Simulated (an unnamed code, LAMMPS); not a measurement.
# Amorphous poly(propylene oxide) (as short chains C35O12H72) at 440 K (238 atoms): cost and accuracy of settings

Aim: see how far forces, energy, pressure and gap of amorphous poly(propylene oxide) (as short chains C35O12H72) at 440 K (238 atoms) move when the settings change, and what each change costs. A setting counts as converged where the r.m.s. difference of forces stays under 1 % of the r.m.s. force.

Program: the unnamed code. Level of theory: Kohn-Sham DFT, PBE+D4, PAW (set soft_2), plane waves. Results are calculated unless marked as measured.

This is a report of a sequence of runs, with most program output left out.

## Step 1: Set-up

The cell holds 238 atoms: 70 C, 24 O and 144 H. Its edges and angles: a = 13.683 Å, b = 13.683 Å, c = 13.683 Å, α = 90.0°, β = 90.0°, γ = 90.0°. 2 poly(propylene oxide) chains of 11 units with methyl end groups placed at random, at 0.888 g/cm³; overlaps pushed apart, then 20 ps at 800 K with MMFF94 bonds, angles, torsions, charges and radii (Halgren, J. Comput. Chem. 17, 490 (1996)) in harmonic and 12-6 forms. Snapshot after 30 ps at 440 K and fixed volume.

Before any run, some limits are plain. The network of contacts between molecules at the start is that of the classical potential that made the cell, and needn't be the one that DFT or experiment would give. The density was typed from a rule of thumb and may lie off the real one at this temperature. Only the Γ point is sampled in the main run, in a cell whose shortest periodic width is 14 Å.

## Step 2: Making the structure

A classical potential supplies the starting structure, since it reaches far longer times than DFT.

This step: classical MD, MMFF94 bonds, angles, torsions, charges and radii (Halgren, J. Comput. Chem. 17, 490 (1996)) in harmonic and 12-6 forms; charges of ions scaled by 0.8 (LAMMPS 22 Jul 2025 - Update 4).

Input file in.lmp:

```
# amorphous poly(propylene oxide)
units real
atom_style full
boundary p p p
bond_style harmonic
angle_style harmonic
dihedral_style opls
improper_style harmonic
special_bonds lj 0 0 0.5 coul 0 0 0.75
read_data data.lmp
neigh_modify delay 0 every 1 check yes one 4000
comm_modify cutoff 12.0
timestep 0.5
thermo_style custom step time temp pe press density
thermo_modify norm yes
# push overlapping molecules apart
pair_style soft 2.6
pair_coeff * * 0.0
variable a equal ramp(1,60)
fix ad all adapt 1 pair soft a * * v_a
velocity all create 800 865062 mom yes dist gaussian
fix lim all nve/limit 0.03
fix lan all langevin 800 800 50 865063 zero yes
thermo 1000
run 3000 post no
unfix ad
pair_style lj/cut/coul/long 9.0
pair_modify mix arithmetic tail yes
pair_coeff 1 1 0.0678 3.3680   # C
pair_coeff 2 2 0.0763 3.0430   # O
pair_coeff 3 3 0.0216 2.5400   # H
kspace_style pppm 1.0e-4
thermo 100
minimize 1e-5 1e-3 300 3000
# [... 15 lines left out ...]
compute msd all msd com yes
thermo 7500
fix md all nvt temp 440 440 100
run 30000 post no
print "== T440: mean square displacement over the hold $(c_msd[4]:%.2f) A^2"
unfix md
uncompute msd
write_dump all custom T440.dump id type xs ys zs modify sort id
```

Started as:

```
> lmp -in in.lmp -log none -nocite
```

The input also reads data.lmp (atoms, bonds and types; not printed here).

## Step 3: Plane-wave single point

The first run fixes the reference, at a cutoff of 420 eV.

Input file input.yaml:

```yaml
crystal:
  lattice:
    - [13.68279, 0.0, 0.0]
    - [0.0, 13.68279, 0.0]
    - [0.0, 0.0, 13.68279]
  atoms:
    - { symbol: C, position: [0.67527, 0.05437, 0.07849] }
    - { symbol: O, position: [0.77265, 0.07858, 0.05015] }
    - { symbol: C, position: [0.80789, 0.01302, 0.97609] }
    - { symbol: C, position: [0.76497, 0.03218, 0.87476] }
    - { symbol: C, position: [0.74203, 0.13921, 0.86045] }
    - { symbol: O, position: [0.67386, 0.97478, 0.86612] }
    - { symbol: C, position: [0.69886, 0.8733, 0.84133] }
    - { symbol: C, position: [0.60814, 0.81464, 0.83725] }
    - { symbol: C, position: [0.54683, 0.86012, 0.75955] }
    - { symbol: O, position: [0.62038, 0.71212, 0.81781] }
    - { symbol: C, position: [0.699, 0.66575, 0.86992] }
    - { symbol: C, position: [0.70106, 0.55024, 0.85976] }
    - { symbol: C, position: [0.66627, 0.5063, 0.76479] }
    - { symbol: O, position: [0.7906, 0.5125, 0.89861] }
    - { symbol: C, position: [0.79877, 0.40787, 0.90365] }
    - { symbol: C, position: [0.8958, 0.37703, 0.95186] }
    - { symbol: C, position: [0.92035, 0.44943, 0.03344] }
    - { symbol: O, position: [0.97068, 0.37822, 0.87555] }
    - { symbol: C, position: [0.05957, 0.32003, 0.89288] }
    - { symbol: C, position: [0.0594, 0.23309, 0.82692] }
    - { symbol: C, position: [0.15608, 0.18179, 0.84831] }
    - { symbol: O, position: [0.06976, 0.25447, 0.72967] }
    - { symbol: C, position: [0.97691, 0.26568, 0.68595] }
    - { symbol: C, position: [0.98681, 0.28045, 0.57623] }
    - { symbol: C, position: [0.03876, 0.37671, 0.56316] }
    - { symbol: O, position: [0.89029, 0.27699, 0.53516] }
    - { symbol: C, position: [0.89685, 0.23911, 0.43774] }
    - { symbol: C, position: [0.7892, 0.23644, 0.39058] }
    - { symbol: C, position: [0.78014, 0.19505, 0.29105] }
    - { symbol: O, position: [0.75687, 0.33963, 0.37694] }
    - { symbol: C, position: [0.66018, 0.35102, 0.4155] }
    - { symbol: C, position: [0.61427, 0.45004, 0.38404] }
    [... 200 atom lines left out ...]
    - { symbol: H, position: [0.99628, 0.04081, 0.62211] }
    - { symbol: H, position: [0.02134, 0.06978, 0.7411] }
    - { symbol: H, position: [0.92748, 0.98842, 0.70873] }
    - { symbol: H, position: [0.29026, 0.00651, 0.61918] }
    - { symbol: H, position: [0.19721, 0.94333, 0.55163] }
    - { symbol: H, position: [0.17758, 0.06152, 0.60767] }
kpoints:
  mp_grid: { grid: [1, 1, 1] }
hamiltonian:
  xc: pbe
  dispersion: d4
scf:
  occupations: { method: fixed }
output:
  forces: true
  stress: true
  populations: true
  dos:
    method: { smearing: { sigma: 0.15 } }
    de: 0.1
    projected: { site_lists: { C: [C], H: [H], O: [O] } }
  eigenvalues: true
  write_density: true
  write_potential: true
  volumetric_format: npy
  elf: true
```

Started as:

```
> dft run input.yaml --threads 4 --pin off --max-ram 8192MiB --backend cpu --events-out ev --progress --plain --runs-dir out
```

It took 78 s on 4 threads of Arm Neoverse V1, shared host; peak memory 3.6 GiB.

The program notes that the exchange-correlation potential is rough where the density is thin.

The run gave:

| Item | Value |
| --- | --- |
| free energy | -33473.2215 eV |
| free energy per atom | -140.6438 eV/atom |
| SCF cycles | 10 |
| pressure | 1.088 GPa |
| r.m.s. force component | 1.047 eV/Å |
| longest force | 6.05 eV/Å |
| Fermi energy | -0.9947 eV |
| gap (highest filled to lowest empty level) | 4.34 eV |
| spilling of the projection | 0.01313 |

The r.m.s. force component of 1.0 eV/Å and the pressure of 1.1 GPa set the scale for the differences below.

## Step 4: Support functions medium

The cell is solved in localised support functions. Besides, the program derives a nominal cutoff of 464 eV for this run, against the reference's 420.

This step: Kohn-Sham DFT, PBE+D4, PAW (set soft_2), localised support functions (medium) (unnamed code).

input.yaml, the sections that differ from step 3:

```yaml
scf:
  occupations: { method: fixed }
  eigensolver: { kind: { support_functions: { accuracy: medium } } }
  max_iter: 150
output:
  forces: true
  stress: true
  populations: true
  dos:
    method: { smearing: { sigma: 0.08 } }
    de: 0.1
    projected: { site_lists: { C: [C], H: [H], O: [O] } }
  eigenvalues: true
# crystal, kpoints, hamiltonian: as in step 3
```

The job ended after 5.8 min (4 threads; peak memory 6.7 GiB).

The program notes that the band table was not solved further than the SCF left it and it switched symmetry off.

Keys that differ from the reference: support_functions.accuracy = "medium" and scf.max_iter = 150.

Forces differ from the reference by 5.7 meV/Å r.m.s., 0.55 % of their size, within a tolerance of 1 %; the energy by -3.9 meV/atom and the pressure by -0.029 GPa. It took 5.8 min and 13 cycles; the reference's time can't be set against it, since the two runs asked for unlike analyses.

## Step 5: Functional r2SCAN+D4 (500 eV)

The meta-GGA r2SCAN uses the kinetic energy density as well as the density and its gradient. Besides, the parameters of the dispersion term change with the functional and the cutoff goes from 420 to 500 eV.

This step: Kohn-Sham DFT, r2SCAN+D4, PAW (set soft_2), plane waves (unnamed code).

input.yaml, the sections that differ from step 4:

```yaml
hamiltonian:
  xc: r2scan
  dispersion: d4
scf:
  occupations: { method: fixed }
output:
  forces: true
  stress: true
  populations: true
  dos:
    method: { smearing: { sigma: 0.1 } }
    de: 0.1
    projected: { site_lists: { C: [C], H: [H], O: [O] } }
  eigenvalues: true
# crystal, kpoints: as in step 4
```

Elapsed: 2.8 min, on 4 threads; peak memory 7 GiB; 11 min of CPU time.

Forces differ from the reference by 127 meV/Å r.m.s., 12 % of their size; the pressure by -1.5 GPa and the gap by +0.64 eV. It took 2.8 min and 11 cycles; the reference's time can't be set against it, since the two runs asked for unlike analyses.

## Step 6: Support functions low

The cell is solved in localised support functions.

This step: Kohn-Sham DFT, PBE+D4, PAW (set soft_2), localised support functions (low) (unnamed code).

input.yaml, the sections that differ from step 5:

```yaml
hamiltonian:
  xc: pbe
  dispersion: d4
scf:
  occupations: { method: fixed }
  eigensolver: { kind: { support_functions: { accuracy: low } } }
  max_iter: 150
output:
  forces: true
  stress: true
  populations: true
  dos:
    method: { smearing: { sigma: 0.08 } }
    de: 0.1
    projected: { site_lists: { C: [C], H: [H], O: [O] } }
  eigenvalues: true
# crystal, kpoints: as in step 5
```

Run time: 4.8 min. Hardware: 4 threads; peak memory 6.5 GiB.

Keys that differ from the reference: support_functions.accuracy = "low" and scf.max_iter = 150.

Forces differ from the reference by 5.8 meV/Å r.m.s., 0.56 % of their size, within a tolerance of 1 %; the energy by -3.9 meV/atom and the pressure by -0.027 GPa. It took 4.8 min and 11 cycles; the reference's time can't be set against it, since the two runs asked for unlike analyses.

## Step 7: K-mesh 2×2×2

A denser mesh tests the sampling of the Brillouin zone.

This step: Kohn-Sham DFT, PBE+D4, PAW (set soft_2), plane waves (unnamed code).

input.yaml, the sections that differ from step 6:

```yaml
kpoints:
  mp_grid: { grid: [2, 2, 2] }
scf:
  occupations: { method: fixed }
output:
  forces: true
  stress: true
  populations: intrinsic
  dos:
    method: { smearing: { sigma: 0.15 } }
    de: 0.1
    projected: { site_lists: { C: [C], H: [H], O: [O] } }
  eigenvalues: true
# crystal, hamiltonian: as in step 6
```

Elapsed: 15 min, on 4 threads; peak memory 6.9 GiB.

The program notes that it cut back its work space to fit the memory limit.

Forces differ from the reference by 0.28 meV/Å r.m.s., 0.027 % of their size, well within a tolerance of 1 %. It took 15 min and 10 cycles; the reference's time can't be set against it, since the two runs asked for unlike analyses.

## Step 8: Cutoff 250 eV

A lower cutoff means fewer plane waves; the question is what that does to the forces. It goes from 420 to 250 eV.

input.yaml, the sections that differ from step 7:

```yaml
kpoints:
  mp_grid: { grid: [1, 1, 1] }
output:
  forces: true
  stress: true
  populations: true
  dos:
    method: { smearing: { sigma: 0.08 } }
    de: 0.1
    projected: { site_lists: { C: [C], H: [H], O: [O] } }
  eigenvalues: true
basis:
  ecutwfc: "250 eV"
# crystal, hamiltonian, scf: as in step 7
```

It took 45 s on 4 threads; peak memory 1.9 GiB; 2.9 min of CPU time.

The program notes that the cutoff lies under the one recommended for these potentials.

Forces differ from the reference by 301 meV/Å r.m.s., 29 % of their size, far over a tolerance of 1 %; the energy by +385 meV/atom, the pressure by +2.8 GPa and the gap by -0.041 eV. The setting is coarser than the default on purpose.

## Step 9: Cutoff 200 eV

A lower cutoff means fewer plane waves; the question is what that does to the forces. It goes from 420 to 200 eV.

input.yaml, the sections that differ from step 8:

```yaml
output:
  forces: true
  stress: true
  populations: intrinsic
  dos:
    method: { smearing: { sigma: 0.1 } }
    de: 0.1
    projected: { site_lists: { C: [C], H: [H], O: [O] } }
  eigenvalues: true
basis:
  ecutwfc: "200 eV"
# crystal, kpoints, hamiltonian, scf: as in step 8
```

Elapsed: 36 s, on 4 threads; peak memory 1.4 GiB.

Forces differ from the reference by 660 meV/Å r.m.s., 63 % of their size, far over a tolerance of 1 %; the energy by +1295 meV/atom, the pressure by +4.1 GPa and the gap by -0.087 eV. The setting is coarser than the default on purpose.

## Step 10: Cost against change

Differences are against the plane-wave reference (Kohn-Sham DFT, PBE+D4, PAW (set soft_2), plane waves), whose r.m.s. force component is 1.05 eV/Å. Energies are set beside the reference only for runs with its functional, potentials and electron count. The program adds a Pulay correction for the finite basis to its stress, so pressure follows the cutoff otherwise than in a code without one. Times are for 4 threads of Arm Neoverse V1, shared host. The reference's time includes ELF and grids, which some other runs skip.

```
                          run  Δ force, r.m.s. (meV/Å)  share of r.m.s. force (%)  Δ energy (meV/atom)  Δ pressure (GPa)  Δ gap (eV)  cycles     time  host memory (GiB)
                    reference                        -                          -                    -                 -           -      10     78 s                3.6
     support functions medium                     5.73                      0.547                -3.89           -0.0285      1.0e-4      13  5.8 min                6.7
functional r2SCAN+D4 (500 eV)                      127                       12.1                    -             -1.52       0.636      11  2.8 min                7.0
        support functions low                     5.84                      0.557                -3.89           -0.0273     -4.0e-4      11  4.8 min                6.5
                 k-mesh 2×2×2                    0.282                      0.027              -0.0256           -1.0e-4     -0.0026      10   15 min                6.9
                cutoff 250 eV                      301                       28.8                  385              2.76      -0.041      11     45 s                1.9
                cutoff 200 eV                      660                       63.1                 1295              4.13     -0.0866      11     36 s                1.4
```

## Step 11: What the reference run shows

With the settings judged, the reference run is read for its physics.

Length of the force by element:

| element | coordination | atoms | mean length of the force (eV/Å) | spread | least | most |
| --- | --- | --- | --- | --- | --- | --- |
| C | all | 70 | 2.17 | 1.20 | 0.328 | 6.05 |
| H | all | 144 | 1.21 | 0.781 | 0.182 | 4.26 |
| O | all | 24 | 1.29 | 0.657 | 0.343 | 2.45 |

Löwdin charges by element (they lack the spilled electrons, 0.031 e an atom on average):

```csv
element,coordination,atoms,mean charge (e),spread,least,most
C,all,70,-0.144,0.239,-0.495,0.141
H,all,144,0.181,0.0224,0.121,0.234
O,all,24,-0.354,0.0135,-0.375,-0.321
```

States in the cell by windows of 1 eV, zero at the Fermi level; the larger projections on atomic orbitals stand beside the total:

```
from (eV)  to (eV)  total   C p   H s   O p   C s
      -14      -13   22.3   3.2   4.3   1.5  11.6
      -13      -12    8.6   1.3   2.2   0.8   4.0
      -12      -11   36.7   6.7   9.5   2.9  15.5
      -11      -10    7.8   1.5   2.0   0.5   3.0
      -10       -9   23.4   7.0   5.7   3.4   5.8
       -9       -8   20.2   6.6   5.3   2.3   4.7
       -8       -7   27.6  15.5   4.6   6.1   0.7
       -7       -6   52.6  30.3   8.8  11.0   1.2
       -6       -5   47.2  27.3   9.8   8.2   0.9
       -5       -4   61.8  35.9  16.4   7.5   0.6
       -4       -3   72.5  40.4  21.4   8.8   0.5
       -3       -2   54.8  21.9  13.3  17.0   0.5
       -2       -1   20.3   5.6   3.8   9.8   0.2
       -1        0   41.4   6.0   5.6  28.7   0.5
        0        1    1.7   0.3   0.2   1.2   0.0
        1        4    0.0   0.0   0.0   0.0   0.0
        4        5   16.9   2.1   6.3   0.3   2.3
```

With fixed occupations the program's Fermi level is the highest filled level; weight inside the gap is the broadening of levels at its edges.

Between -22 and -14 eV lie 69 more states.

The levels nearest the highest filled one (over half full), pooled over k-points and spins:

```csv
level less the highest filled one (eV),occupation
-0.210,2
-0.174,2
-0.157,2
-0.0826,2
-0.0624,2
0,2
4.34,0
4.53,0
4.62,0
4.71,0
4.74,0
4.91,0
```

ELF in the bc plane at fractional x = 0.062, with atoms of C and O and H within 0.2 Å of it. It is the smooth field of the valence electrons, not physical close to the nuclei.

Values in units of 1e-1, 13 rows by 16 columns, each cell a mean:
```
0.0 0.1 0.3 0.7 8.0 8.1 1.8 0.2 0.7 0.2 0.1 0.0 0.0 0.4 1.2 0.4
0.1 0.2 1.9 4.2 7.1 4.9 3.3 0.4 0.1 2.6 4.8 1.1 0.5 5.0 9.7 5.8
2.0 2.5 1.5 4.7 5.7 2.3 0.4 0.1 0.6 7.0 9.6 3.0 3.8 5.4 7.8 2.7
5.5 6.6 1.1 6.7 6.6 4.0 0.2 0.1 0.2 2.0 3.0 3.2 2.3 4.8 7.2 5.7
4.1 2.7 0.2 1.7 2.0 2.2 4.4 3.2 0.5 0.1 2.3 9.0 4.1 4.6 8.5 5.5
1.2 0.9 2.1 7.8 4.8 5.5 6.1 4.2 0.6 0.1 0.3 1.7 0.6 4.1 7.3 1.6
0.0 0.0 1.7 6.1 2.7 4.2 9.5 6.1 0.1 1.2 2.2 0.7 1.8 0.5 0.3 0.1
0.1 1.1 0.8 0.1 0.1 0.8 3.8 1.8 0.7 0.7 3.1 6.1 9.3 5.4 0.1 0.0
1.0 8.2 8.0 1.5 0.2 1.1 0.4 5.3 6.6 4.3 6.9 5.6 5.2 1.7 0.0 0.1
0.5 4.3 7.2 7.5 4.2 0.6 0.4 4.0 5.8 6.5 2.1 2.0 1.0 2.2 1.6 1.1
2.5 6.7 4.0 7.9 7.2 0.5 0.1 1.2 8.3 9.3 1.3 0.1 3.1 9.5 6.4 5.5
1.4 6.6 3.7 0.5 0.5 0.1 0.7 0.3 1.5 2.7 0.3 0.0 1.9 5.3 7.7 7.0
0.5 0.7 0.4 0.7 7.4 6.2 0.4 0.6 2.2 0.6 0.0 0.0 0.1 2.2 8.5 7.6
```
Columns run along b (13.7 Å), rows up along c (13.7 Å). Atoms in or near the plane, at fractional coordinates: C at (0.32, 0.89), C at (0.23, 0.83), O at (0.25, 0.73), H at (0.30, 0.97), C at (0.92, 0.15), C at (0.54, 0.27), C at (0.85, 0.77), C at (0.92, 0.69), H at (0.85, 0.17), H at (0.92, 0.07), H at (0.22, 0.22), H at (0.75, 0.40), H at (0.64, 0.79), H at (0.89, 0.84) and more.

Valence density in the bc plane at fractional x = 0.062, with atoms of C and O and H within 0.2 Å of it. It is the smooth field of the valence electrons, not physical close to the nuclei.

Ten steps, logarithmic in the rise over the least value, from '0' (0.0 e/Å³) to '9' (5.5 e/Å³), each cell a mean:
```
0000000001357642100000000000000000000000
0000001112457764210000000000000000000000
0000012345577775321000000000000001233210
0000113577776543210000012332110124566420
1111112467764321000000023664212356776421
2333211358986310000000013453212467776432
5444210358996310000000001122222235667765
5442110135664211110000000012443212467776
4332100012222234332100000012342112467654
1111000123334567653100000000110001355321
0000000134444567753100000000000000111100
0000000123322356653100000000000000000000
0000000001100124542100001222111100000000
0000000000000011211000012344455421000000
0000000000000000000111123456777521000000
0001232100000000002344444577765310000000
0012564321100000013567665555543100000000
1112455554210000012467765322221000011111
2234445676420000001346763210000012444443
3356754444210000000124542100000125667765
3356753111000000000011110000000114567775
1123321000000000000000000000000001346753
1001000000001100000000000000000000135542
0000000000134321000000000000000000011210
```
Columns run along b (13.7 Å), rows up along c (13.7 Å). Atoms in or near the plane, at fractional coordinates: C at (0.32, 0.89), C at (0.23, 0.83), O at (0.25, 0.73), H at (0.30, 0.97), C at (0.92, 0.15), C at (0.54, 0.27), C at (0.85, 0.77), C at (0.92, 0.69), H at (0.85, 0.17), H at (0.92, 0.07), H at (0.22, 0.22), H at (0.75, 0.40), H at (0.64, 0.79), H at (0.89, 0.84) and more.

Mean Löwdin charges: C -0.14, H +0.18, O -0.35 e (they miss 1.3 % of the electrons, so they add up to more than the cell's charge). The largest share in the top eV of filled states is O p (70 % of the projected weight), and in the lowest eV of empty states H s (53 % of the projected weight).

(Part 1 of 2 ends here.)

[Logs are printed without paths, hosts, clocks, repeated set-up lines and the standing remarks that a program may print on its own settings, such as how far it seeks lower states.]

[Hosts, paths, dates, database ids (printed as entryN), source tags and the programs' standing remarks are cut or masked in the printed files.]

[The MMFF94 radii named for the starting cell were scaled by 0.96; in molecules described by MMFF94, hydrogen bound to N, O or S took a small fixed 12-6 site in their place.]
